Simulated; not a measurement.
# Charge state 0 of Tl_Mg in MgF2 (P4_2/mnm), part 2 of 2

Aim: the structure, spin and electronic states of Tl_Mg in MgF2 (P4_2/mnm) with charge 0. The model is a cell of 72 host atoms with 1 Mg taken out and 1 Tl put in.

Plane-wave PAW DFT, PBEsol; relaxation and single points of a defect supercell.

So far: The structure; Relaxing the atoms, PBEsol.

**3. Levels and charges at this geometry**

Level of this step: plane-wave PAW DFT, PBEsol; single point of a neutral defect supercell on the structure relaxed with PBEsol; PAW set soft_1.

Defect states can disperse in a cell of this size, so the energy is taken again at a 2×2×2 shifted mesh, on the relaxed structure. This run also reports how far each state near the gap is spread, and the spin density at the nuclei.

The sampling is now a 2×2×2 shifted mesh.

The input, q0_M1.point/input.yaml:

```yaml
crystal:
  checkpoint: "../q0_M1.relax.run"
  host: checkpoint
basis:
  ecutwfc: 420
  xc_grid: 2
hamiltonian:
  xc: pbesol
  pseudopotentials: { kind: paw, paw: { folder: soft_1 }, xc_functional: pbe }
kpoints:
  mp_grid: { grid: [2, 2, 2], shift: [0.5, 0.5, 0.5] }
magnetization:
  spin_polarized: true
  initial_magnetization: 1
  spin_locking: { lock_magnetization: hard }
scf:
  occupations: { method: fermi_dirac, width: 0.01 }
  max_iter: 100
output:
  forces: true
  eigenvalues: true
  charged_corrections:
    epsilon: [2.03, 2.03, 2.06]
    static_epsilon: [5.73, 5.73, 4.84]
    defect_position: [0.5, 0.5, 0.666667]
  eigenstates: { localisation: true }
  populations: true
  efg: {}
  band_densities: [{ bands: [v1, v1] }, { bands: [c1, c1] }]
  write_density: true
  write_potential: true
  volumetric_format: npy
  elf: true
checkpoint:
  read: "../q0_M1.relax.run"
  write: "../q0_M1.point.run"
  compress: false
  write_wavefunctions: false
  write_every: 100000
```

Command:

```console
> dft run input.yaml --threads 4 --pin off --max-ram 15073MiB --backend cpu --events-out ev --progress --plain --runs-dir out
```

Numbers of over 12 decimals in the logs are rounded to 6 here.

The log of the run:

```text
[...]
crystal.checkpoint: the structure is that of <dir>, a `relax` run, at its step 5: its result, under pbesol at a charge of 0 e; 72 atoms read, 0 with a starting moment; crystal.structure_sha256 for this input is
Tl: output.efg is read without spin–orbit coupling, which moves field gradients at and beside such atoms by some per cent and up to a factor of two; PAW files take it under magnetization.noncollinear and magnetization.spin_orbit
[...]
Crystal: 72 atoms, lattice volume = 791.292 Å³
Basis set: ecut = 420 eV, 15483 PW (Γ), exchange–correlation on 128×128×128 points (8 copies of the dense FFT grid, shifted against one another)
Bands: 362, of which v1, the nominal top of the filled ones, is band 290 counted from 1 (289 counted from 0)
Symmetry: 1 space group operations
[...]
k-points: 4 of 8 (time reversal used)
[...]
Starting moments: Σ|m| = 1 μB on 72 of 72 sites; this step starts from the density that it was given
[...]
iter 1 solved again at ethr=2.86e-8 eV; its pass at ethr=3.10e-3 eV (dr2=1.66e-4 eV) is discarded
[...]
SCF iter   5: F=-93809.273164 eV  HF=-93809.273164 eV  |F-HF|=4.66e-10  |Δ(HF+E_count)|=  8.73e-10  Δρ=2.11e-7 (↑1.78e-7 ↓2.11e-7)  dr2=7.69e-10  dr2_m=2.74e-11  M=1.000 μB ∫|m|=1.080 μB  ethr=1.00e-12  ⟨swp⟩=6.0  Hψ=13758  notcnv=0
SCF 1 converged in 5 iterations: F = -93809.273164 eV  dr2 = 7.69e-10
[...]
SCF converged after 5 iterations
Magnetization: 1.0000 μB (290.0000 up, 289.0000 down)
Absolute magnetization: 1.0462 μB (∫|ρ↑−ρ↓|, with the PAW one-centre terms)
[...]
Per-site moments (μB) at R_I (Å): [(3.2779821865541185e-5, 0.819264), (6.2175142497047785e-6, 0.812609), (0.000629745, 0.819784), [... 69 left out ...]
Free energy (F): -93809.273164 eV
[...]
Internal energy: -93809.273164 eV  (E = F + TS)
E sigma→0 (E₀):  -93809.273164 eV
Fermi energy:    5.962079 (↑ 7.942051, ↓ 4.288575) eV
[...]
--- Forces (eV/Å), atoms counted from 1 ---
  atom   1  Mg    -0.00046805     0.00052506     0.00025612
  atom   2  Mg    -0.00038840     0.00120843    -0.00280555
  [... 12 atoms left out ...]
  atom  15  F     -0.00145532    -0.00016780     0.00109413
  [... 12 atoms left out ...]
  atom  28  F     -0.00186671    -0.00007092     0.00206519
  [... 5 atoms left out ...]
  atom  34  F      0.00226064     0.00373565    -0.00191757
  atom  35  F      0.00018963     0.00038116     0.00074602
  [... 12 atoms left out ...]
  atom  48  F     -0.00019460    -0.00047899    -0.00067781
  [... 5 atoms left out ...]
  atom  54  F      0.00087177     0.00203001    -0.00317737
  [... 1 atom left out ...]
  atom  56  Mg    -0.00229672    -0.00188409    -0.00261656
  [... 5 atoms left out ...]
  atom  62  Mg     0.00316747     0.00346367     0.00368650
  [... 5 atoms left out ...]
  atom  68  Tl    -0.00025679    -0.00193184     0.00012094
  [... 2 atoms left out ...]
  atom  71  F     -0.00033616     0.00180219    -0.00041191
  [... 1 atom left out ...]
  max |Σ_I F_I| component: 2.45e-6 eV/Å
--- PAW observables at the nuclei: V_zz in 10²¹ V/m², potentials from the cell's mean, atoms counted from 1 ---
  [... 28 lines on atoms farther from the defect left out ...]
  atom  15  F  V_zz =    -5.706541   η = 0.5099   by run symmetry: allowed
            electrostatic potential = -735.824439 V   contact ρ = 3116.077420 e/Å³   contact ρ_s (e/Å³): all electrons +0.939211, valence +1.118494
  [... 24 lines on atoms farther from the defect left out ...]
  atom  28  F  V_zz =    -5.900997   η = 0.4244   by run symmetry: allowed
[...]
atom  34  F  V_zz =    -5.901975   η = 0.4251   by run symmetry: allowed
[...]
atom  35  F  V_zz =    -4.611658   η = 0.3185   by run symmetry: allowed
[...]
atom  48  F  V_zz =    -5.917095   η = 0.4025   by run symmetry: allowed
[...]
atom  54  F  V_zz =    -5.917700   η = 0.4016   by run symmetry: allowed
[...]
atom  56  Mg V_zz =    +0.552316   η = 0.7673   by run symmetry: allowed
[...]
atom  62  Mg V_zz =    +0.551752   η = 0.7625   by run symmetry: allowed
[...]
atom  68  Tl V_zz =   +12.898517   η = 0.1995   by run symmetry: allowed
[...]
atom  71  F  V_zz =    -5.708226   η = 0.5114   by run symmetry: allowed
[...]
--- Band table (eV; the first three rows and the last of 8) ---
[...]
[... further k-points left out ...]
--- Löwdin populations: 72 sites ---
  site symbol       q [e]    m [muB]
     0     Mg      8.3444     0.0000
     1     Mg      8.3436     0.0000
  [... 12 atoms left out ...]
    14      F      7.6467     0.0680
  [... 12 atoms left out ...]
    27      F      7.6604     0.0601
  [... 5 atoms left out ...]
    33      F      7.6603     0.0602
    34      F      7.7681     0.0009
  [... 12 atoms left out ...]
    47      F      7.6584     0.0625
  [... 5 atoms left out ...]
    53      F      7.6585     0.0626
  [... 1 atom left out ...]
    55     Mg      8.3370     0.0050
  [... 5 atoms left out ...]
    61     Mg      8.3370     0.0050
  [... 5 atoms left out ...]
    67     Tl     12.2434     0.5588
  [... 2 atoms left out ...]
    70      F      7.6465     0.0683
  [... 1 atom left out ...]
  spilling = 0.004181 (of n_electrons = 579.000000)
--- Band densities, each state counted as filled ---
  window                                       electrons  max residual (eV)  cut levels
  bands: [v1, v1]                    1.000000 + 1.000000             1.1e-4           0
  bands: [c1, c1]                    1.000000 + 1.000000             5.5e-5           0
```

Wall time 3.9 min (4 threads of Arm Neoverse V1, shared host); peak memory 5.4 GiB.

Reading the cycles: dr2 is the Hartree energy of the density residual (eV), the measure of convergence; HF is the Harris–Foulkes estimate of the energy, which meets the free energy F at convergence.

Under PBEsol at a 2×2×2 shifted mesh the largest force component on this structure is 0.01 eV/Å.

States next to the filling edge at the first k-point, on the run's own zero (eigenstates.tsv). The participation number counts the atoms that a state is spread over, of 72; bands count from 0.

```csv
spin,band,energy (eV),occupation,participation,largest share on,share
down,283,2.174,1.00,19.8,F59,0.10
down,284,2.193,1.00,29.1,F34,0.06
down,285,2.198,1.00,24.6,F15,0.07
down,286,2.243,1.00,23.7,F41,0.07
down,287,2.260,1.00,18.4,F54,0.09
down,288,2.417,1.00,36.3,F41,0.05
down,289,6.165,0.00,4.8,Tl68,0.41
down,290,10.170,0.00,68.9,F30,0.02
down,291,10.906,0.00,29.4,Tl68,0.11
down,292,11.132,0.00,51.7,Tl68,0.04
down,293,11.627,0.00,48.7,F11,0.05
up,284,2.159,1.00,30.4,F3,0.07
up,285,2.172,1.00,26.6,F9,0.09
up,286,2.200,1.00,27.8,F29,0.07
up,287,2.231,1.00,22.2,F41,0.07
up,288,2.403,1.00,37.7,F41,0.04
up,289,5.761,1.00,4.8,Tl68,0.40
up,290,10.152,0.00,69.1,F30,0.02
up,291,10.759,0.00,19.5,Tl68,0.17
up,292,11.073,0.00,45.4,Tl68,0.06
up,293,11.619,0.00,48.8,F11,0.05
up,294,11.818,0.00,22.8,Tl68,0.15
```

Under PBEsol at the first k-point of a 2×2×2 shifted mesh, the highest filled state is spin up, spread over 5 of 72 atoms, and the lowest empty one, 0.40 eV above it, is spin down, spread over 5 of 72 atoms.

Valence electrons by atom (Löwdin), nearest atoms first, with the excess over far atoms of the same element, which can also hold differences between inequivalent host sites (the log counts sites from 0):

```csv
atom,distance from the centre (Å),electrons,excess
Tl68,0.02,12.243,-
F15,2.24,7.647,-0.129
F71,2.24,7.647,-0.129
F28,2.30,7.660,-0.116
F34,2.31,7.660,-0.116
F48,2.32,7.658,-0.117
F54,2.33,7.658,-0.117
Mg62,3.13,8.337,-0.007
```

The largest moments in the atoms' spheres: Tl68 0.19, F71 0.07, F15 0.07, F54 0.07, F48 0.07, F34 0.07 μB.

Contact couplings A = (2/3) μ0 ge μB gN μN ρs / (2S h), for each element's most abundant magnetic isotope:

```csv
atom,isotope,distance from the centre (Å),contact spin density (e/Å³),A (MHz)
Tl68,205Tl,0.02,327,126860.0
F71,19F,2.24,0.944,588.4
F15,19F,2.24,0.939,585.6
F48,19F,2.32,0.703,438.3
F54,19F,2.33,0.703,438.2
F34,19F,2.31,0.683,425.7
F28,19F,2.30,0.682,425.1
F69,19F,4.64,0.0373,23.2
F17,19F,4.64,0.0371,23.1
F51,19F,3.50,0.0199,12.4
```

Spin density in the ab plane at fractional z = 0.667, through the centre, with atoms of Mg and F and Tl within 0.45 Å of it.

Ten even steps from '0' (-0.10 e/Å³) to '9' (0.29 e/Å³), each cell a mean:
```
22222222222222222222222222
22222222222222222222222222
22222222222222222222222222
22222222222222222222222222
22222222222222222222222222
22222222222222222222222222
22222222222222222343222222
22222222222222225743222222
22222222222333225732222222
22222222223344332322222222
22222222233322333222222222
22222222234300243222222222
22222222223320243322222222
22222222222333333222222222
22222222342233332222222222
22222223693223322222222222
22222224532222222222222222
22222223322222222222222222
22222222222222222222222222
22222222222222222222222222
22222222222222222222222222
22222222222222222222222222
22222222222222222222222222
22222222222222222222222222
```
Columns run along a (9.3 Å), rows up along b (9.3 Å). Atoms in or near the plane, at fractional coordinates: Mg at (0.00, 0.00), F at (0.33, 0.33), F at (0.15, 0.15), Mg at (0.00, 0.50), F at (0.35, 0.85), F at (0.15, 0.65), Mg at (0.50, 0.00), F at (0.85, 0.35), F at (0.65, 0.15), Tl at (0.50, 0.50), F at (0.85, 0.85), F at (0.67, 0.67).

Valence density in the ab plane at fractional z = 0.667, through the centre, with atoms of Mg and F and Tl within 0.45 Å of it. It is the smooth field of the valence electrons, not physical close to the nuclei.

Ten steps, logarithmic in the rise over the least value, from '0' (0 e/Å³) to '9' (23 e/Å³), each cell a mean:
```
86100000001378610000001137
31000001232123100000134322
00000013675210000001367631
00000014786310000001378731
00000013565200000001256520
00011111232100002221122200
00244310000000025653100000
01478620000000036874100000
01478630000011125763100000
11355410001233323331000000
74122100002456531100000026
97200000002567642000000048
86100000012566641000001137
42000001222355421000134313
00000014553222210001367520
00000026874100000001478630
00000025774100000001366420
00011113442000001111122200
00244211110000024531000000
01477520000000147862000000
02588520000000147862000000
11356410000001134531000000
64122100000156411110000015
97200000000499710000000048
```
Columns run along a (9.3 Å), rows up along b (9.3 Å). Atoms in or near the plane, at fractional coordinates: Mg at (0.00, 0.00), F at (0.33, 0.33), F at (0.15, 0.15), Mg at (0.00, 0.50), F at (0.35, 0.85), F at (0.15, 0.65), Mg at (0.50, 0.00), F at (0.85, 0.35), F at (0.65, 0.15), Tl at (0.50, 0.50), F at (0.85, 0.85), F at (0.67, 0.67).

Electrostatic potential energy in the ab plane at fractional z = 0.667, through the centre, with atoms of Mg and F and Tl within 0.45 Å of it. With pseudopotentials it is smooth inside the atoms' cores, unlike the true potential.

Ten even steps from '_' (-44 eV) to '@' (11 eV), each cell a mean:
```
__..**%%@@@@@@@@@@@@%%==____..**%%@@@@@@@@@@@@%%==__
==**%%@@@@@@@@@@@@%%%%##++==**%%@@@@@@@@@@%%**####++
%%%%@@@@@@@@@@%%--::==%%%%%%%%@@@@@@@@@@%%--..--##%%
@@@@@@@@@@@@@@**..__::%%@@@@@@@@@@@@@@@@##..__::##@@
@@@@@@@@@@@@@@%%==::++@@@@@@@@@@@@@@@@@@@@++--++@@@@
@@@@@@@@@@@@@@@@%%%%@@@@@@@@@@@@@@%%%%@@@@@@@@@@@@@@
@@@@@@##++##@@@@@@@@@@@@@@@@@@@@++--==%%@@@@@@@@@@@@
@@@@##::..--%%@@@@@@@@@@@@@@@@%%::__..**@@@@@@@@@@@@
@@@@**..__--%%@@@@@@@@@@%%%%%%%%==::--##@@@@@@@@@@@@
##%%%%++==##@@@@@@@@%%##++==++%%%%##%%@@@@@@@@@@%%##
..--##%%@@@@@@@@@@@@##--....::++%%@@@@@@@@@@@@%%**..
____**%%@@@@@@@@@@@@**::......--##@@@@@@@@@@@@%%--__
__..**%%@@@@@@@@@@@@**::......--%%@@@@@@@@@@@@%%==__
==**%%@@@@@@@@@@@@@@%%++::::--**%%@@@@@@@@%%##%%##++
%%%%@@@@@@@@@@##====%%%%##**##%%@@@@@@@@##::::==%%%%
@@@@@@@@@@@@%%--__..++@@@@@@@@@@@@@@@@@@**..__--%%@@
@@@@@@@@@@@@%%==..::**@@@@@@@@@@@@@@@@@@%%----**@@@@
@@@@@@@@@@@@@@%%**##@@@@@@@@@@@@@@@@@@@@@@%%%%@@@@@@
@@@@@@####%%@@@@@@@@@@@@@@@@@@@@**++##@@@@@@@@@@@@@@
@@@@**::..++@@@@@@@@@@@@@@@@@@**....--%%@@@@@@@@@@@@
@@@@++..__==@@@@@@@@@@@@@@@@@@**....--%%@@@@@@@@@@@@
##%%##==--##@@@@@@@@@@%%####%%%%++++##@@@@@@@@@@%%##
..--##%%@@@@@@@@@@@@%%**::..--##@@@@@@@@@@@@@@%%**::
____**%%@@@@@@@@@@@@%%--______**%%@@@@@@@@@@@@%%--__
```
Columns run along a (9.3 Å; values clipped at the 3rd and 97th percentile), rows up along b (9.3 Å). Atoms in or near the plane, at fractional coordinates: Mg at (0.00, 0.00), F at (0.33, 0.33), F at (0.15, 0.15), Mg at (0.00, 0.50), F at (0.35, 0.85), F at (0.15, 0.65), Mg at (0.50, 0.00), F at (0.85, 0.35), F at (0.65, 0.15), Tl at (0.50, 0.50), F at (0.85, 0.85), F at (0.67, 0.67).

From the caveats of place-levels on the PBEsol run of this state at a 2×2×2 shifted mesh, each cut to its opening words:

- charge 0 (1 μB): its alignment with the host at atomic sites is doubtful: the mean over the far sites moves by +0.0732 eV from their farther parts to their nearer, more than [...]
- charge 0 (1 μB): its displacements don't fall off away from the defect: farther atoms stand 0.017 Å off the host's places
- charge 0 (1 μB): flagged: stability check not made

**4. Summary of results**

| Item | Value |
| --- | --- |
| charge | 0 |
| total moment | 1.00 μB, locked in the input |
| energy gained in the first finished relaxation of this state as set up | 4.91 eV, from the randomly displaced start |
| largest displacement from the ideal sites | 0.33 Å |
| neighbours of Tl68 | F 2.24, F 2.24, F 2.31, F 2.31, F 2.32, F 2.32 Å |
| move of Tl68 off its site | 0.02 Å |
| highest filled state at the first k-point | spin up, spread over 5 of 72 atoms |
| lowest empty state at the first k-point | 0.40 eV above it, spin down, spread over 5 of 72 atoms |
| largest moment in an atom's sphere | 0.19 μB on Tl68 |
| largest contact hyperfine coupling | 126860 MHz (205Tl, Tl68) |

What this shows: At charge 0 the cell relaxes by 4.91 eV from its start (a figure that depends in part on that start) in its first finished relaxation; after the last one (PBEsol) atoms stand up to 0.33 Å from the ideal sites; at the first k-point the highest filled state is spread over 5 of 72 atoms and the lowest empty one lies 0.40 eV above it. place-levels (PBEsol) holds charge 0 at 1 μB, and puts (+1/0) at 3.16 eV and (0/−1) at 3.83 eV above the valence top, with a gap of 6.89 eV. The energy fell by 4.911 eV from the randomly displaced start; against the sites as typed, F54 ends farthest off, by 0.33 Å, once the mean shift is taken out. Keep in mind: PBEsol makes the gap too small and tends to spread out bound carriers; spin–orbit coupling, which can matter with heavy atoms, is left out.

[Logs are printed without paths, hosts, clocks, repeated set-up lines and the standing remarks that a program may print on its own settings, such as how far it seeks lower states.]

[Hosts, paths, dates, database ids (printed as entryN), source tags and the programs' standing remarks are cut or masked in the printed files.]

[A defect's name tells the site on which it was built; relaxed atoms can leave that site.]

[For some hosts the program warned that the k-mesh of the response run may be too coarse for force constants and the static dielectric constant; such warnings are not shown here.]
